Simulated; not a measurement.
# HfO2: what the settings do to the optical spectrum

How far do the settings move the optical read-outs of HfO2? The cell comes from an older database entry, whose edges can differ from later determinations, mostly by under a per cent.

Method: DFT, PBE, plane-wave PAW, default files, scalar-relativistic, independent-particle optical response without local fields.

## 1. The structure

The structure is monoclinic, space group P2_1/c (No. 14). The conventional cell has a = 5.118 Å, b = 5.186 Å, c = 5.284 Å, α = 90.00°, β = 99.35°, γ = 90.00°. Hf has 7 O at 2.03 to 2.25 Å nearest. O has 3 Hf at 2.03 to 2.12 Å nearest. O has 4 Hf at 2.14 to 2.25 Å nearest. Farther neighbours and most contacts between anions are not listed.

## 2. Spectrum

The spectrum is a sum over vertical transitions between filled and empty bands at the fixed density, so many empty bands are needed.

Input file input.yaml:

```yaml
crystal:
  lattice:
    - [5.118, 0.0, 0.0]
    - [0.0, 5.1857, 0.0]
    - [-0.8586630598, 0.0, 5.2138671406]
  atoms:
    - { symbol: Hf, position: [0.2755, 0.4603, 0.708] }
    - { symbol: Hf, position: [0.7245, 0.9603, 0.792] }
    - { symbol: Hf, position: [0.7245, 0.5397, 0.292] }
    - { symbol: Hf, position: [0.2755, 0.0397, 0.208] }
    - { symbol: O, position: [0.0742, 0.1684, 0.8467] }
    - { symbol: O, position: [0.9258, 0.6684, 0.6533] }
    - { symbol: O, position: [0.9258, 0.8316, 0.1533] }
    - { symbol: O, position: [0.0742, 0.3316, 0.3467] }
    - { symbol: O, position: [0.4487, 0.7419, 0.9801] }
    - { symbol: O, position: [0.5513, 0.2419, 0.5199] }
    - { symbol: O, position: [0.5513, 0.2581, 0.0199] }
    - { symbol: O, position: [0.4487, 0.7581, 0.4801] }
kpoints:
  mp_grid: { grid: [4, 4, 4] }
scf:
  occupations: { method: fixed }
hamiltonian:
  xc: pbe
  pseudopotentials: { kind: paw }
output:
  optics:
    e_range: [0, 12]
    de: 0.05
    sigma: 0.1
    nscf_kmesh: { grid: [4, 4, 4] }
    bands: { spectra_wanted_up_to: 12 }
```

Run with:

```
$ dft run input.yaml --threads 8 --pin off --max-ram 16384MiB --backend cpu --events-out ev --progress --plain --runs-dir out
```

Numbers of over 12 decimals in the logs are rounded to 6 here.

The program printed:

```text
[...]
Crystal: 12 atoms, lattice volume = 138.378 Å³
Basis set: ecut = 420 eV, 2699 PW (Γ)
Bands: 92, of which v1, the nominal top of the filled ones, is band 76 counted from 1 (75 counted from 0)
[...]
Space group: P21/c (ITA 14), of the structure as read, at distance tolerance 5.2e-5 Å
k-points: 30 of 64
[...]
preconditioner: auto → Resta (q_TF=auto, 2.771 Å⁻¹)  ε∞=5.3  [insulator: Δε(μ)=4.167 eV  Ē_g=18.211 eV  n_scr=52 (ndim 8)  ℏωp=37.9 eV  f_vac=0.076  ε∞_Penn≈5.3]
[...]
SCF 1 converged in 12 iterations: F = -67446.631452 eV  dr2 = 4.67e-12
[...]
SCF converged after 12 iterations
Free energy (F): -67446.631452 eV
[...]
Fermi energy:    14.121291 eV
[...]
(head of the table of spectra)
# eps_inf(xx yy zz) = 5.143216 5.161893 4.867917
# eps_inf_bands = all
# eps_inf_summed_bands(xx yy zz) = 4.889739 4.907830 4.608489
# eps_inf_completed(xx yy zz) = 5.143216 5.161893 4.867917
# k_sum = mesh_cells
# eps2_relative_error = 0.0014
# eps_inf_relative_error = 0.0045
# f_sum_n_eff(xx yy zz) = 61.840963 61.837045 61.562033 of n_electrons = 152.000000
# f_sum_n_eff_momentum_only(xx yy zz) = 56.309810 56.374419 56.218483
# n_bands = 118
# n_bands_set_by = photon_energy
# valid_up_to_ev = 19.829230
# evaluated_top_ev = 82.600000
# all_electron_strengths = true
# band_completion = completed
# lanczos_steps = 9
# wanted_up_to_ev = 12.000000
# change_inside_cells = 0.0013 (estimated)
```

It took 78 s on 8 threads of Arm Neoverse V1, shared host; peak memory 3.2 GiB.

This step gave:

```
electronic dielectric constant ε∞, mean over x, y and z (by symmetry where fewer were run) : 5.058
absorption onset, first axis (α over 10⁴ cm⁻¹, or the direct gap if that lies higher)      : 4.639 eV
main peak of Im epsilon, first axis                                                        : 7.332 eV
least direct gap on the mesh                                                               : 4.247 eV
bands summed                                                                               : 118
spectra valid up to                                                                        : 19.83 eV
program's estimate of the k-sum error in Im epsilon                                        : 0.14 %
electrons in the f-sum                                                                     : 61.84
```

The Im ε has structure finer than the step of the table below, so its rows give means over 0.25 eV, whole bins alone (the curve runs from 0 to 12 eV). Peaks (eV: height): E ∥ x 5.900: 6.90, 7.350: 7.11, 9.800: 6.97; E ∥ y 5.900: 5.75, 7.550: 7.05, 9.000: 7.27; E ∥ z 9.700: 9.28.

Im ε against photon energy; means over each step:

| photon energy (eV) | E ∥ x | E ∥ y | E ∥ z |
| --- | --- | --- | --- |
| 3.75 | 0 | 0 | 0 |
| 4.00 | 0 | 0.00563 | 0 |
| 4.25 | 0.00174 | 0.311 | 0.00117 |
| 4.50 | 0.0381 | 0.706 | 0.0179 |
| 4.75 | 0.329 | 0.816 | 0.113 |
| 5.00 | 1.20 | 1.14 | 0.471 |
| 5.25 | 2.18 | 2.54 | 0.920 |
| 5.50 | 4.73 | 4.18 | 1.85 |
| 5.75 | 5.91 | 5.33 | 3.38 |
| 6.00 | 6.35 | 5.42 | 4.56 |
| 6.25 | 5.51 | 4.88 | 4.46 |
| 6.50 | 5.19 | 5.55 | 5.02 |
| 6.75 | 5.69 | 5.48 | 4.61 |
| 7.00 | 6.68 | 5.82 | 4.53 |
| 7.25 | 7.02 | 5.91 | 4.98 |
| 7.50 | 6.68 | 6.82 | 5.20 |
| 7.75 | 6.19 | 6.67 | 5.47 |
| 8.00 | 6.12 | 6.18 | 5.32 |
| 8.25 | 5.98 | 5.99 | 5.74 |
| 8.50 | 5.82 | 6.51 | 6.38 |
| 8.75 | 6.08 | 6.84 | 7.31 |
| 9.00 | 6.64 | 7.23 | 8.04 |
| 9.25 | 6.30 | 7.00 | 8.62 |
| 9.50 | 6.19 | 6.70 | 9.08 |
| 9.75 | 6.87 | 6.79 | 9.16 |
| 10.00 | 6.68 | 6.77 | 8.49 |
| 10.25 | 6.45 | 6.90 | 7.70 |
| 10.50 | 6.31 | 6.20 | 6.93 |
| 10.75 | 5.58 | 5.14 | 6.12 |
| 11.00 | 4.72 | 4.49 | 5.22 |
| 11.25 | 4.37 | 3.91 | 4.41 |
| 11.50 | 3.81 | 3.26 | 3.36 |
| 11.75 | 3.43 | 2.98 | 2.97 |

## 3. Functional r2SCAN

r2SCAN is a meta-GGA; through the kinetic-energy density it tends to open gaps somewhat over a GGA.

This step: DFT, r2SCAN, plane-wave PAW, default files, scalar-relativistic, independent-particle optical response without local fields.

Changes to input.yaml since step 2:

```diff
@@ -23,3 +23,3 @@
 hamiltonian:
-  xc: pbe
+  xc: r2scan
   pseudopotentials: { kind: paw }
```

The program printed:

```text
[...]
Crystal: 12 atoms, lattice volume = 138.378 Å³
Basis set: ecut = 500 eV, 3541 PW (Γ), exchange–correlation on 160×160×160 points (64 copies of the dense FFT grid, shifted against one another)
Bands: 92, of which v1, the nominal top of the filled ones, is band 76 counted from 1 (75 counted from 0)
[...]
k-points: 30 of 64
[...]
SCF 1 converged in 12 iterations: F = -67505.709840 eV  dr2 = 1.70e-12
[...]
SCF converged after 12 iterations
Free energy (F): -67505.709840 eV
[...]
Fermi energy:    13.733667 eV
[...]
(head of the table of spectra)
# eps_inf(xx yy zz) = 4.686182 4.701406 4.455745
# eps_inf_bands = all
# eps_inf_summed_bands(xx yy zz) = 4.435065 4.450232 4.199845
# eps_inf_completed(xx yy zz) = 4.686182 4.701406 4.455745
# k_sum = mesh_cells
# eps2_relative_error = 0.0013
# eps_inf_relative_error = 0.0048
# f_sum_n_eff(xx yy zz) = 63.694394 63.731534 63.468777 of n_electrons = 152.000000
# f_sum_n_eff_momentum_only(xx yy zz) = 53.870671 53.957390 53.828117
# n_bands = 118
# n_bands_set_by = photon_energy
# valid_up_to_ev = 20.875283
# evaluated_top_ev = 85.150000
# all_electron_strengths = true
# band_completion = completed
# lanczos_steps = 9
# wanted_up_to_ev = 12.000000
# change_inside_cells = 0.0010 (estimated)
```

Run time: 1.9 min. Hardware: 8 threads; peak memory 3.8 GiB; 15 min of CPU time.

Numbers from this step:

* electronic dielectric constant ε∞, mean over x, y and z (by symmetry where fewer were run): 4.614
* absorption onset, first axis (α over 10⁴ cm⁻¹, or the direct gap if that lies higher): 5.153 eV
* main peak of Im epsilon, first axis: 10.41 eV
* least direct gap on the mesh: 4.753 eV
* spectra valid up to: 20.88 eV
* program's estimate of the k-sum error in Im epsilon: 0.13 %
* electrons in the f-sum: 63.69

The Im ε, E ∥ x has structure finer than the step of the table below, so its rows give means over 0.25 eV, whole bins alone (the curve runs from 0 to 12 eV). Peaks (eV: height): base run 5.900: 6.90, 7.350: 7.11, 9.800: 6.97; functional r2SCAN 6.450: 6.17, 7.950: 6.42, 10.400: 6.60.

The runs together, line E ∥ x. Im ε, E ∥ x against photon energy; means over each step:

| photon energy (eV) | base run | functional r2SCAN |
| --- | --- | --- |
| 4.00 | 0 | 0 |
| 4.25 | 0.00174 | 0 |
| 4.50 | 0.0381 | 0 |
| 4.75 | 0.329 | 0.00139 |
| 5.00 | 1.20 | 0.0294 |
| 5.25 | 2.18 | 0.263 |
| 5.50 | 4.73 | 0.986 |
| 5.75 | 5.91 | 1.68 |
| 6.00 | 6.35 | 3.87 |
| 6.25 | 5.51 | 5.08 |
| 6.50 | 5.19 | 5.78 |
| 6.75 | 5.69 | 4.99 |
| 7.00 | 6.68 | 4.73 |
| 7.25 | 7.02 | 4.99 |
| 7.50 | 6.68 | 5.86 |
| 7.75 | 6.19 | 6.18 |
| 8.00 | 6.12 | 6.25 |
| 8.25 | 5.98 | 5.67 |
| 8.50 | 5.82 | 5.62 |
| 8.75 | 6.08 | 5.54 |
| 9.00 | 6.64 | 5.42 |
| 9.25 | 6.30 | 5.39 |
| 9.50 | 6.19 | 6.04 |
| 9.75 | 6.87 | 6.17 |
| 10.00 | 6.68 | 5.71 |
| 10.25 | 6.45 | 6.20 |
| 10.50 | 6.31 | 6.44 |
| 10.75 | 5.58 | 6.11 |
| 11.00 | 4.72 | 6.05 |
| 11.25 | 4.37 | 5.71 |
| 11.50 | 3.81 | 4.85 |
| 11.75 | 3.43 | 4.36 |

ε∞ goes from 5.06 to 4.61, the least direct gap goes from 4.25 to 4.75 eV, the onset goes from 4.64 to 5.15 eV and the main peak, at 7.33 eV before, now lies at 10.4 eV, at 1.5 times the base run's time.

## 4. Functional LDA

Another local or semilocal functional on the same cell shows how much of the result is the choice of functional.

This step: DFT, LDA, plane-wave PAW, default files, scalar-relativistic, independent-particle optical response without local fields.

Changes to input.yaml since step 3:

```diff
@@ -23,3 +23,3 @@
 hamiltonian:
-  xc: r2scan
+  xc: lda
   pseudopotentials: { kind: paw }
```

The program printed:

```text
[...]
Crystal: 12 atoms, lattice volume = 138.378 Å³
Basis set: ecut = 420 eV, 2699 PW (Γ)
Bands: 92, of which v1, the nominal top of the filled ones, is band 76 counted from 1 (75 counted from 0)
[...]
k-points: 30 of 64
[...]
SCF 1 converged in 13 iterations: F = -66372.527223 eV  dr2 = 1.68e-12
[...]
SCF converged after 13 iterations
Free energy (F): -66372.527223 eV
[...]
Fermi energy:    13.718600 eV
[...]
(head of the table of spectra)
# eps_inf(xx yy zz) = 5.328120 5.348366 5.026526
# eps_inf_bands = all
# eps_inf_summed_bands(xx yy zz) = 5.074217 5.093649 4.765510
# eps_inf_completed(xx yy zz) = 5.328120 5.348366 5.026526
# k_sum = mesh_cells
# eps2_relative_error = 0.0014
# eps_inf_relative_error = 0.0045
# f_sum_n_eff(xx yy zz) = 61.966470 61.941602 61.615022 of n_electrons = 152.000000
# f_sum_n_eff_momentum_only(xx yy zz) = 56.674567 56.719217 56.514081
# n_bands = 118
# n_bands_set_by = photon_energy
# valid_up_to_ev = 19.649690
# evaluated_top_ev = 82.300000
# all_electron_strengths = true
# band_completion = completed
# lanczos_steps = 9
# wanted_up_to_ev = 12.000000
# change_inside_cells = 0.0013 (estimated)
```

Wall time 78 s (8 threads); peak memory 3.2 GiB.

Numbers from this step:

* electronic dielectric constant ε∞, mean over x, y and z (by symmetry where fewer were run): 5.234
* absorption onset, first axis (α over 10⁴ cm⁻¹, or the direct gap if that lies higher): 4.451 eV
* main peak of Im epsilon, first axis: 7.186 eV
* least direct gap on the mesh: 4.059 eV
* spectra valid up to: 19.65 eV
* program's estimate of the k-sum error in Im epsilon: 0.14 %
* electrons in the f-sum: 61.97

The Im ε, E ∥ x has structure finer than the step of the table below, so its rows give means over 0.25 eV, whole bins alone (the curve runs from 0 to 12 eV). Peaks (eV: height): base run 5.900: 6.90, 7.350: 7.11, 9.800: 6.97; functional LDA 5.750: 7.20, 7.200: 7.29, 9.800: 6.89.

The runs together, line E ∥ x. The Im ε, E ∥ x by photon energy; means over each step:

| photon energy (eV) | base run | functional LDA |
| --- | --- | --- |
| 4.00 | 0 | 6.2e-4 |
| 4.25 | 0.00174 | 0.0205 |
| 4.50 | 0.0381 | 0.229 |
| 4.75 | 0.329 | 1.01 |
| 5.00 | 1.20 | 1.87 |
| 5.25 | 2.18 | 4.13 |
| 5.50 | 4.73 | 5.81 |
| 5.75 | 5.91 | 6.87 |
| 6.00 | 6.35 | 5.81 |
| 6.25 | 5.51 | 5.53 |
| 6.50 | 5.19 | 5.49 |
| 6.75 | 5.69 | 6.41 |
| 7.00 | 6.68 | 7.11 |
| 7.25 | 7.02 | 7.17 |
| 7.50 | 6.68 | 6.42 |
| 7.75 | 6.19 | 6.27 |
| 8.00 | 6.12 | 6.19 |
| 8.25 | 5.98 | 6.01 |
| 8.50 | 5.82 | 5.86 |
| 8.75 | 6.08 | 6.32 |
| 9.00 | 6.64 | 6.67 |
| 9.25 | 6.30 | 6.12 |
| 9.50 | 6.19 | 6.37 |
| 9.75 | 6.87 | 6.84 |
| 10.00 | 6.68 | 6.61 |
| 10.25 | 6.45 | 6.46 |
| 10.50 | 6.31 | 6.20 |
| 10.75 | 5.58 | 5.28 |
| 11.00 | 4.72 | 4.68 |
| 11.25 | 4.37 | 4.25 |
| 11.50 | 3.81 | 3.72 |
| 11.75 | 3.43 | 3.38 |

ε∞ goes from 5.06 to 5.23, the least direct gap goes from 4.25 to 4.06 eV, the onset goes from 4.64 to 4.45 eV and the main peak goes from 7.33 to 7.19 eV, at about the same cost.

## 5. Functional PBEsol

The cell stays as it is, so only the potential changes with the functional.

This step: DFT, PBEsol, plane-wave PAW, default files, scalar-relativistic, independent-particle optical response without local fields.

Changes to input.yaml since step 4:

```diff
@@ -23,3 +23,3 @@
 hamiltonian:
-  xc: lda
+  xc: pbesol
   pseudopotentials: { kind: paw }
```

The program printed:

```text
[...]
Crystal: 12 atoms, lattice volume = 138.378 Å³
Basis set: ecut = 420 eV, 2699 PW (Γ)
Bands: 92, of which v1, the nominal top of the filled ones, is band 76 counted from 1 (75 counted from 0)
[...]
k-points: 30 of 64
[...]
SCF 1 converged in 12 iterations: F = -66901.114477 eV  dr2 = 9.64e-12
[...]
SCF converged after 12 iterations
Free energy (F): -66901.114477 eV
[...]
Fermi energy:    13.966786 eV
[...]
(head of the table of spectra)
# eps_inf(xx yy zz) = 5.263382 5.280829 4.973321
# eps_inf_bands = all
# eps_inf_summed_bands(xx yy zz) = 5.009600 5.026259 4.713064
# eps_inf_completed(xx yy zz) = 5.263382 5.280829 4.973321
# k_sum = mesh_cells
# eps2_relative_error = 0.0015
# eps_inf_relative_error = 0.0045
# f_sum_n_eff(xx yy zz) = 61.995919 61.975348 61.688307 of n_electrons = 152.000000
# f_sum_n_eff_momentum_only(xx yy zz) = 56.593740 56.642421 56.475554
# n_bands = 118
# n_bands_set_by = photon_energy
# valid_up_to_ev = 19.680790
# evaluated_top_ev = 82.400000
# all_electron_strengths = true
# band_completion = completed
# lanczos_steps = 9
# wanted_up_to_ev = 12.000000
# change_inside_cells = 0.0013 (estimated)
```

Wall time 79 s (8 threads); peak memory 3.1 GiB.

Read-outs, printed or worked out from the files:

| Quantity | Value |
| --- | --- |
| electronic dielectric constant ε∞, mean over x, y and z (by symmetry where fewer were run) | 5.173 |
| absorption onset, first axis (α over 10⁴ cm⁻¹, or the direct gap if that lies higher) | 4.533 eV |
| main peak of Im epsilon, first axis | 7.249 eV |
| least direct gap on the mesh | 4.141 eV |
| spectra valid up to | 19.68 eV |
| program's estimate of the k-sum error in Im epsilon | 0.15 % |
| electrons in the f-sum | 62.00 |

The Im ε, E ∥ x has structure finer than the step of the table below, so its rows give means over 0.25 eV, whole bins alone (the curve runs from 0 to 12 eV). Peaks (eV: height): base run 5.900: 6.90, 7.350: 7.11, 9.800: 6.97; functional PBEsol 5.850: 7.09, 7.250: 7.30, 9.800: 6.93.

The runs together, line E ∥ x. Table of Im ε, E ∥ x by photon energy; means over each step:

| photon energy (eV) | base run | functional PBEsol |
| --- | --- | --- |
| 4.00 | 0 | 1.0e-4 |
| 4.25 | 0.00174 | 0.00758 |
| 4.50 | 0.0381 | 0.111 |
| 4.75 | 0.329 | 0.650 |
| 5.00 | 1.20 | 1.57 |
| 5.25 | 2.18 | 3.13 |
| 5.50 | 4.73 | 5.41 |
| 5.75 | 5.91 | 6.56 |
| 6.00 | 6.35 | 6.06 |
| 6.25 | 5.51 | 5.63 |
| 6.50 | 5.19 | 5.33 |
| 6.75 | 5.69 | 6.11 |
| 7.00 | 6.68 | 7.04 |
| 7.25 | 7.02 | 7.24 |
| 7.50 | 6.68 | 6.64 |
| 7.75 | 6.19 | 6.31 |
| 8.00 | 6.12 | 6.22 |
| 8.25 | 5.98 | 6.03 |
| 8.50 | 5.82 | 5.89 |
| 8.75 | 6.08 | 6.27 |
| 9.00 | 6.64 | 6.63 |
| 9.25 | 6.30 | 6.19 |
| 9.50 | 6.19 | 6.29 |
| 9.75 | 6.87 | 6.88 |
| 10.00 | 6.68 | 6.63 |
| 10.25 | 6.45 | 6.42 |
| 10.50 | 6.31 | 6.26 |
| 10.75 | 5.58 | 5.45 |
| 11.00 | 4.72 | 4.69 |
| 11.25 | 4.37 | 4.33 |
| 11.50 | 3.81 | 3.78 |
| 11.75 | 3.43 | 3.42 |

ε∞ goes from 5.06 to 5.17, the least direct gap goes from 4.25 to 4.14 eV, the onset goes from 4.64 to 4.53 eV and the main peak goes from 7.33 to 7.25 eV, at about the same cost.

## 6. Spin-orbit coupling

Spin-orbit coupling splits p, d and f bands, most on heavy atoms, and doubles the states to solve for.

This step: DFT, PBE, plane-wave PAW, default files, with spin-orbit coupling, independent-particle optical response without local fields.

Changes to input.yaml since step 5:

```diff
@@ -23,4 +23,7 @@
 hamiltonian:
-  xc: pbesol
-  pseudopotentials: { kind: paw }
+  xc: pbe
+  pseudopotentials: { kind: paw_fr }
+magnetization:
+  noncollinear: true
+  spin_orbit: true
 output:
```

The program printed:

```text
[...]
Crystal: 12 atoms, lattice volume = 138.378 Å³
Basis set: ecut = 420 eV, 2699 PW (Γ)
Bands: 184, of which v1, the nominal top of the filled ones, is band 152 counted from 1 (151 counted from 0)
[...]
k-points: 30 of 64
[...]
SCF 1 converged in 16 iterations: F = -67521.103982 eV  dr2 = 1.34e-12
[...]
SCF converged after 16 iterations
Magnetization: |M| = 0.0000 μB,  M = (+0.0000, +0.0000, +0.0000) μB
[...]
Free energy (F): -67521.103982 eV
[...]
Fermi energy:    14.121248 eV
[...]
(head of the table of spectra)
# eps_inf(xx yy zz) = 5.140623 5.158950 4.865430
# eps_inf_bands = all
# eps_inf_summed_bands(xx yy zz) = 4.875461 4.892225 4.589431
# eps_inf_completed(xx yy zz) = 5.140623 5.158950 4.865430
# k_sum = mesh_cells
# eps2_relative_error = 0.0013
# eps_inf_relative_error = 0.0046
# f_sum_n_eff(xx yy zz) = 61.163222 61.061586 60.605566 of n_electrons = 152.000000
# f_sum_n_eff_momentum_only(xx yy zz) = 55.823754 55.800267 55.469266
# n_bands = 234
# n_bands_set_by = photon_energy
# valid_up_to_ev = 19.706518
# evaluated_top_ev = 82.000000
# all_electron_strengths = true
# band_completion = completed
# lanczos_steps = 9
# wanted_up_to_ev = 12.000000
# change_inside_cells = 0.0011 (estimated)
```

Run time: 19 min. Hardware: 8 threads; peak memory 7.4 GiB.

This step gave:

```
electronic dielectric constant ε∞, mean over x, y and z (by symmetry where fewer were run) : 5.055
absorption onset, first axis (α over 10⁴ cm⁻¹, or the direct gap if that lies higher)      : 4.624 eV
main peak of Im epsilon, first axis                                                        : 5.907 eV
least direct gap on the mesh                                                               : 4.243 eV
bands summed                                                                               : 234
spectra valid up to                                                                        : 19.71 eV
program's estimate of the k-sum error in Im epsilon                                        : 0.13 %
electrons in the f-sum                                                                     : 61.16
```

[end of part 1 of 2]

[Logs are printed without paths, hosts, clocks, repeated set-up lines and the standing remarks that a program may print on its own settings, such as how far it seeks lower states.]

[Hosts, paths, dates, database ids (printed as entryN), source tags and the programs' standing remarks are cut or masked in the printed files.]
